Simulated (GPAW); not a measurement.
## B K-edge XANES of B on a N site in Ti3AlN

What would an atomic-resolution core-loss or X-ray measurement see at and around this defect? System: B on a N site in Ti3AlN.

Calculated with GPAW 26.7.0; X-ray absorption from dipole matrix elements to empty bands, plane-wave PAW PBE.

### Step 1. Starting point

The cell holds 20 atoms: 12 Ti, 4 Al, 1 B and 3 N. Cell: a = 7.131 Å, b = 7.131 Å, c = 7.131 Å, α = 70.5°, β = 70.5°, γ = 109.5°. It derives from Ti3AlN. B on a N site, neutral, in a 20-site supercell of Ti3AlN.

Structure file:

```xyz
20
Lattice="4.1170 4.1170 4.1170 -4.1170 4.1170 -4.1170 -4.1170 4.1170 4.1170" Properties=species:S:1:pos:R:3 pbc="T T T"
Ti    0.0000    2.0585    2.0585
Ti    0.0000    6.1755    2.0585
Ti   -4.1170    6.1755    2.0585
Ti    0.0000    6.1755    6.1755
Ti   -2.0585    6.1755    4.1170
Ti   -6.1755    6.1755    0.0000
Ti   -2.0585    6.1755    0.0000
Ti   -2.0585    2.0585    0.0000
Ti   -2.0585    4.1170   -2.0585
Ti    2.0585    4.1170    2.0585
Ti   -2.0585    4.1170    2.0585
Ti   -2.0585    8.2340    2.0585
Al    0.0000    0.0000    0.0000
Al    0.0000    4.1170    0.0000
Al   -4.1170    4.1170    0.0000
Al    0.0000    4.1170    4.1170
B     2.0585    2.0585    2.0585
N    -2.0585    2.0585   -2.0585
N    -2.0585    6.1755    2.0585
N    -2.0585    2.0585    2.0585
```

### Step 2. Relaxation

Bond lengths around the absorber set the edge shape, so the atoms are relaxed before any spectrum.

File relax.py:

```python
import numpy as np
from ase import Atoms
from ase.parallel import parprint, paropen
from gpaw import GPAW, PW, FermiDirac, Mixer, MixerDif, setup_paths
from ase.optimize import BFGS

atoms = Atoms('Ti12Al4BN3',
    cell=[[4.11700859, 4.11700859, 4.11700859],
     [-4.11700859, 4.11700859, -4.11700859],
     [-4.11700859, 4.11700859, 4.11700859]],
    scaled_positions=[[0.25, 0, 0.25],
     [0.75, 0.5, 0.25],
     [0.25, 0.5, 0.75],
     [0.75, 0, 0.75],
     [0.5, 0.25, 0.75],
     [0, 0.75, 0.75],
     [0.5, 0.75, 0.25],
     [0, 0.25, 0.25],
     [0.25, 0.75, 0],
     [0.75, 0.25, 0],
     [0.25, 0.25, 0.5],
     [0.75, 0.75, 0.5],
     [0, 0, 0],
     [0.5, 0.5, 0],
     [0, 0.5, 0.5],
     [0.5, 0, 0.5],
     [0.5, 0, 0],
     [0, 0.5, 0],
     [0.5, 0.5, 0.5],
     [0, 0, 0.5]],
    pbc=True)
atoms.calc = GPAW(legacy_gpaw=True, mode=PW(450), xc='PBE', setups={},
    kpts={'size': (3, 3, 3), 'gamma': True}, occupations=FermiDirac(0.08),
    charge=0, mixer=Mixer(0.1, 5, 50), maxiter=150,
    convergence={'density': 0.0001}, txt='relax.txt')
steps = []
opt = BFGS(atoms, logfile='-')
opt.attach(lambda: steps.append([atoms.get_potential_energy(), float(np.linalg.norm(atoms.get_forces(), axis=1).max())]))
done = opt.run(fmax=0.06, steps=35)
out = dict(done=bool(done), steps=steps, frac=atoms.get_scaled_positions().tolist())
import json
with paropen('out.json', 'w') as f:
    json.dump(out, f)
```

Launch:

```
> OMP_NUM_THREADS=1 mpirun -n 4 gpaw python relax.py
```

Numbers of over 12 decimals in the logs are rounded to 6 here.

The program printed:

```text
Input parameters:
  convergence: {density: 0.0001}
  kpts: {gamma: True,
         size: (3, 3, 3)}
  maxiter: 150
  mixer: {backend: pulay,
          beta: 0.1,
          method: separate,
          nmaxold: 5,
          weight: 50}
  mode: {ecut: 450.000000,
         name: pw}
  occupations: {fixmagmom: False,
                name: fermi-dirac,
                width: 0.08}
  xc: PBE

Initialize ...

[...]
1    87      9.06561    1.61885
  1    88      9.59338    0.01152

Fermi level: 9.18131

No gap
No difference between direct/indirect transitions

Forces in eV/Ang:
[...]
18 N     0.00000    0.00000    0.00000
 19 N    -0.00000    0.00000   -0.00000
Step     Time          Energy          fmax
BFGS:    0 22:44:26     -139.361055        0.942862
BFGS:    1 22:45:00     -139.422702        0.583001
BFGS:    2 22:45:34     -139.461404        0.009727
[key lines of the parts left out:]
Converged after 16 iterations.
Dipole moment: (-0.000000, 0.000000, -0.000000) |e|*Ang
Free energy:   -139.461404
```

Elapsed: 2.2 min, on 4 MPI ranks of Arm Neoverse V2, shared host; peak memory 0.33 GiB.

In 2 steps the energy fell by 97 meV (energies extrapolated to zero smearing) and the largest force to 0.010 eV/Å. Atom 5 (Ti; the text counts from 1, the script from 0) is among those that moved most, by 0.04 Å.

### Step 3. The field without a hole

The ground state comes first: it tells whether the system has a gap, which decides how the excited electron is treated.

File scf.py:

```python
import numpy as np
from ase import Atoms
from ase.parallel import parprint, paropen
from gpaw import GPAW, PW, FermiDirac, Mixer, MixerDif, setup_paths
from gpaw.test import gen
setup_paths.insert(0, '.')
gen('B', name='nch1s', xcname='PBE', corehole=(1, 0, 0), write_xml=True)
from gpaw.mpi import world
world.barrier()

atoms = Atoms('Ti12Al4BN3',
    cell=[[4.11700859, 4.11700859, 4.11700859],
     [-4.11700859, 4.11700859, -4.11700859],
     [-4.11700859, 4.11700859, 4.11700859]],
    scaled_positions=[[0.2457138, 0, 0.2542858],
     [0.75, 0.5000001, 0.25],
     [0.25, 0.4999999, 0.75],
     [0.7542862, 0, 0.7457142],
     [0.4999995, 0.2542858, 0.7457142],
     [0, 0.75, 0.75],
     [0.5000005, 0.7457142, 0.2542858],
     [0, 0.25, 0.25],
     [0.2457138, 0.7457142, 0],
     [0.7542862, 0.2542858, 0],
     [0.25, 0.25, 0.5000001],
     [0.75, 0.75, 0.4999999],
     [0, 0, 0],
     [0.5, 0.5, 0],
     [0, 0.5, 0.5],
     [0.5, 0, 0.5],
     [0.5, 0, 0],
     [0, 0.5, 0],
     [0.5, 0.5, 0.5],
     [0, 0, 0.5]],
    pbc=True)
atoms.calc = calc = GPAW(legacy_gpaw=True, mode=PW(450), xc='PBE', setups={16: 'nch1s'},
    kpts={'size': (3, 3, 3), 'gamma': True}, occupations=FermiDirac(0.05),
    charge=0, mixer=Mixer(0.1, 5, 50), maxiter=150,
    convergence={'density': 0.0001}, txt='scf.txt')
energy = atoms.get_potential_energy() + calc.get_reference_energy()
ef = calc.get_fermi_level()
out = dict(energy=energy, fermi=ef, forces=atoms.get_forces().tolist())
parprint(f'all-electron energy {energy:.4f} eV, Fermi level {ef:.4f} eV')
ev = np.array([[calc.get_eigenvalues(k, s) for k in range(len(calc.get_ibz_k_points()))] for s in range(calc.get_number_of_spins())])
out['homo'], out['lumo'], out['counts'] = ev[ev < ef].max(), ev[ev > ef].min(), sorted(set((ev < ef).sum((0, 2)).tolist()))
out['filled'] = (ev[:, 0] < ef).sum(1).tolist()
import json
with paropen('out.json', 'w') as f:
    json.dump(out, f)
```

Launch:

```
> OMP_NUM_THREADS=1 mpirun -n 4 gpaw python scf.py
```

The program printed:

```text
Input parameters:
  convergence: {density: 0.0001}
  kpts: {gamma: True,
         size: (3, 3, 3)}
  maxiter: 150
  mixer: {backend: pulay,
          beta: 0.1,
          method: separate,
          nmaxold: 5,
          weight: 50}
  mode: {ecut: 450.000000,
         name: pw}
  occupations: {fixmagmom: False,
                name: fermi-dirac,
                width: 0.05}
  setups: {16: nch1s}
  xc: PBE

Initialize ...

[... PAW data sets ...]

Reference energy: -310216.518584  # eV

Spin-paired calculation

[... convergence settings ...]
Symmetries present (total): 4
  [... symmetry matrices ...]

27 k-points: 3 x 3 x 3 Monkhorst-Pack grid
10 k-points in the irreducible part of the Brillouin zone
       k-points in crystal coordinates                weights
   0:     0.00000000    0.00000000    0.00000000          1/27
   1:     0.00000000    0.33333333   -0.33333333          2/27
   2:     0.00000000    0.33333333    0.00000000          4/27
   3:     0.00000000    0.33333333    0.33333333          2/27
   4:     0.33333333   -0.33333333    0.33333333          2/27
   5:     0.33333333    0.00000000    0.00000000          2/27
   6:     0.33333333    0.00000000    0.33333333          4/27
   7:     0.33333333    0.33333333   -0.33333333          2/27
   8:     0.33333333    0.33333333    0.00000000          4/27
   9:     0.33333333    0.33333333    0.33333333          4/27

Wave functions: Plane wave expansion
  Cutoff energy: 450.000 eV
  Number of coefficients (min, max): 6016, 6056
  Pulay-stress correction: 0.000000 eV/Ang^3 (de/decut=0.000000)
  Using FFTW library
  Wavefunction extrapolation:
    Improved wavefunction reuse through dual PAW basis

Occupation numbers: Fermi-Dirac:
  width: 0.0500  # eV

Eigensolver
   Davidson(niter=2)

Densities:
  Coarse grid: 35*35*35 grid
  Fine grid: 70*70*70 grid
  Total Charge: 0.000000

Density mixing:
  Method: separate
  Backend: pulay
  Linear mixing parameter: 0.1
  old densities: 5
  Width of damping distribution: 1.1
  Damping of long wavelength oscillations: 50

[... Hamiltonian set-up ...]
Number of atoms: 20
Number of atomic orbitals: 188
Number of bands in calculation: 109
Number of valence electrons: 174
Bands to converge: occupied

... initialized

Initializing position-dependent things.

Density initialized from atomic densities
Creating initial wave functions:
  109 bands from LCAO basis set

                          Ti

                     Ti
                       TiAl
                Ti   N    Ti
                    Ti        Ti

           Ti      N Ti Ti   B
               Al        Al
                   Ti

                    TiAl
                   N

Atomic positions and initial magnetic moments

Positions:
   0 Ti    -0.035291    2.058503    2.058503    ( 0.0000,  0.0000,  0.0000)
   1 Ti    -0.000000    6.175513    2.058504    ( 0.0000,  0.0000,  0.0000)
   2 Ti    -4.117008    6.175512    2.058505    ( 0.0000,  0.0000,  0.0000)
   3 Ti     0.035291    6.175515    6.175515    ( 0.0000,  0.0000,  0.0000)
   4 Ti    -2.058506    6.175511    4.081717    ( 0.0000,  0.0000,  0.0000)
   5 Ti    -6.175513    6.175513    0.000000    ( 0.0000,  0.0000,  0.0000)
   6 Ti    -2.058502    6.175515    0.035291    ( 0.0000,  0.0000,  0.0000)
[...]
17 N     -2.058504    2.058504   -2.058504    ( 0.0000,  0.0000,  0.0000)
  18 N     -2.058504    6.175513    2.058504    ( 0.0000,  0.0000,  0.0000)
  19 N     -2.058504    2.058504    2.058504    ( 0.0000,  0.0000,  0.0000)

Unit cell:
           periodic     x           y           z      points  spacing
  1. axis:    yes    4.117009    4.117009    4.117009    35     0.1664
  2. axis:    yes   -4.117009    4.117009   -4.117009    35     0.1664
  3. axis:    yes   -4.117009    4.117009    4.117009    35     0.1664

  Lengths:   7.130868   7.130868   7.130868
  Angles:   70.528779  70.528779 109.471221

Effective grid spacing dv^(1/3) = 0.1867

iter:   1  -151.908621
iter:   2  -144.481166   -0.59  -1.18
iter:   3  -138.685642   +0.09  -1.27
iter:   4  -139.194741   -0.67  -1.60
iter:   5  -139.965747   -1.25  -1.67
iter:   6  -139.306334   -1.19  -1.65
iter:   7  -139.440870   -1.11  -2.07
iter:   8  -139.425710   -1.89  -2.31
iter:   9  -139.451692c  -1.09  -2.35
iter:  10  -139.330602   -2.65  -2.29
iter:  11  -139.275078   -2.15  -2.46
iter:  12  -139.277658c  -3.08  -2.93
iter:  13  -139.278102c  -3.65  -3.06
iter:  14  -139.278723c  -3.62  -3.31
iter:  15  -139.278847c  -4.30  -3.46
iter:  16  -139.278958c  -4.72  -3.47
iter:  17  -139.278620c  -4.79  -3.42
iter:  18  -139.278557c  -4.53  -3.62
iter:  19  -139.278561c  -5.48  -3.85
iter:  20  -139.278578c  -5.38  -3.92
iter:  21  -139.278572c  -5.39  -4.00
iter:  22  -139.278577c  -6.28  -4.38c
iter:  23  -139.278577c  -6.03  -4.53c
iter:  24  -139.278577c  -6.80  -4.63c
iter:  25  -139.278575c  -6.83  -4.94c
iter:  26  -139.278575c  -7.08  -5.03c
iter:  27  -139.278573c  -7.47c -5.11c

Converged after 27 iterations.

Dipole moment: (-0.000000, 0.000000, 0.000000) |e|*Ang

Energy contributions relative to reference atoms: (reference = -310216.518584)

Kinetic:       +161.363685
Potential:     -145.023327
External:        +0.000000
XC:            -155.014015
Entropy (-ST):   -0.145578
Local:           -0.532127
SIC:             +0.000000
--------------------------
Free energy:   -139.351362
Extrapolated:  -139.278573

Showing only first 2 kpts
 Kpt  Band  Eigenvalues  Occupancy
  0    85      9.27955    0.24865
  0    86      9.27956    0.24861
  0    87      9.27956    0.24858
  0    88      9.49279    0.00398

  1    85      8.50299    2.00000
  1    86      9.06699    1.81761
  1    87      9.06701    1.81754
  1    88      9.59458    0.00052

Fermi level: 9.18194

No gap
No difference between direct/indirect transitions

Forces in eV/Ang:
  0 Ti    0.01158    0.00010   -0.00008
  1 Ti    0.00004    0.00001    0.00001
  2 Ti   -0.00004   -0.00001   -0.00001
  3 Ti   -0.01158   -0.00010    0.00008
  4 Ti   -0.00008   -0.00008    0.01162
  5 Ti    0.00001   -0.00001    0.00000
  6 Ti    0.00008    0.00008   -0.01162
[...]
17 N     0.00000    0.00000    0.00000
 18 N     0.00000    0.00000    0.00000
 19 N     0.00000    0.00000    0.00000
Scalar-relativistic atomic PBE calculation for B (Boron, Z=5)
Core hole in 1s state (1s occupation: 2.0)
300 radial gridpoints.
|------------------------------------------------|
|------------------------------------------------|
[... the atom generator's iteration count ...]

Energy contributions:
-------------------------
Kinetic:      +24.518211
XC:            -3.799311
Potential:    -45.322190
-------------------------
Total:        -24.603290

state      eigenvalue         ekin         rmax
-----------------------------------------------
1s^2.0 :    -6.636470    10.846863        0.210
2s^2.0 :    -0.347030     1.046423        1.517
2p^1.0 :    -0.132526     0.731638        1.578
-----------------------------------------------
(units: Bohr and Hartree)

Generating PAW setup
Kinetic energy of the core from tauc = 21.700730
Cutoffs:
rc(s)=1.200
rc(p)=1.200
rc(d)=1.200
rc(vbar)=1.080
rc(comp)=1.200
rc(nct)=1.200

Kinetic energy of the core states: 21.693726
Charge: 0.0
Core electrons: 2.0
Valence electrons: 3.0
Pseudo-core charge: 0.111564
Shape function alpha=6.944
Pseudo-electron charge 3.104757
state    eigenvalue         norm
--------------------------------
2s(2) :    -0.347030     1.005232
*s    :     0.652970
2p(1) :    -0.132526     0.982729
*p    :     0.867474
*d    :     0.000000
--------------------------------

Diagonalizing with gridspacing h=0.050

state   all-electron     PAW
-------------------------------
2s:      -0.347030    -0.347449
2p:      -0.132526    -0.132867
*d:                    0.040435
*f:                    0.071313
-------------------------------
all-electron energy -310355.7972 eV, Fermi level 9.1819 eV
```

Wall time 1.7 min (4 MPI ranks); peak memory 0.32 GiB.

The mesh shows no gap, so the system is treated as a metal and the core electron is put at the Fermi level (neutral cell).

### Step 4. Cell without a hole, the energy reference

The photon energy needs a difference of total energies, so the cell and mesh of the coming hole run are first run without a hole.

Changes to scf.py since step 3:

```diff
@@ -36,3 +36,3 @@
 atoms.calc = calc = GPAW(legacy_gpaw=True, mode=PW(450), xc='PBE', setups={16: 'nch1s'},
-    kpts={'size': (3, 3, 3), 'gamma': True}, occupations=FermiDirac(0.05),
+    kpts={'size': (4, 4, 4), 'gamma': True}, occupations=FermiDirac(0.1),
     charge=0, mixer=Mixer(0.1, 5, 50), maxiter=150,
```

The program printed:

```text
Input parameters:
  convergence: {density: 0.0001}
  kpts: {gamma: True,
         size: (4, 4, 4)}
  maxiter: 150
  mixer: {backend: pulay,
          beta: 0.1,
          method: separate,
          nmaxold: 5,
          weight: 50}
  mode: {ecut: 450.000000,
         name: pw}
  occupations: {fixmagmom: False,
                name: fermi-dirac,
                width: 0.1}
  setups: {16: nch1s}
  xc: PBE

[...]
2s(2) :    -0.347030     1.005232
*s    :     0.652970
2p(1) :    -0.132526     0.982729
*p    :     0.867474
*d    :     0.000000
--------------------------------

Diagonalizing with gridspacing h=0.050

state   all-electron     PAW
-------------------------------
2s:      -0.347030    -0.347449
2p:      -0.132526    -0.132867
*d:                    0.040435
*f:                    0.071313
-------------------------------
all-electron energy -310355.8673 eV, Fermi level 9.1755 eV
[key lines of the parts left out:]
Converged after 27 iterations.
Dipole moment: (-0.000000, 0.000000, 0.000000) |e|*Ang
Free energy:   -139.611298
Fermi level: 9.17548
```

Run time: 3.6 min. Hardware: 4 MPI ranks; peak memory 0.48 GiB; 15 min of CPU time.

Reference energy: -310355.867 eV with the cores included.

(Continued in part 2 of 3.)

[Banner, clock and machine lines of the logs are left out without a mark of their own.]

[Logs are printed without paths, hosts, clocks, repeated set-up lines and the standing remarks that a program may print on its own settings, such as how far it seeks lower states.]

[Hosts, paths, dates, database ids (printed as entryN), source tags and the programs' standing remarks are cut or masked in the printed files.]

[Lists of maxima count a maximum above −3 eV only where it reaches 4 % of the highest in the window and stands out from its surroundings by 2 % of it (1.5 % where it reaches 55 %); shoulders and weaker maxima are passed over, and of the rest the first, up to two pre-edge ones and the few strongest are named.]
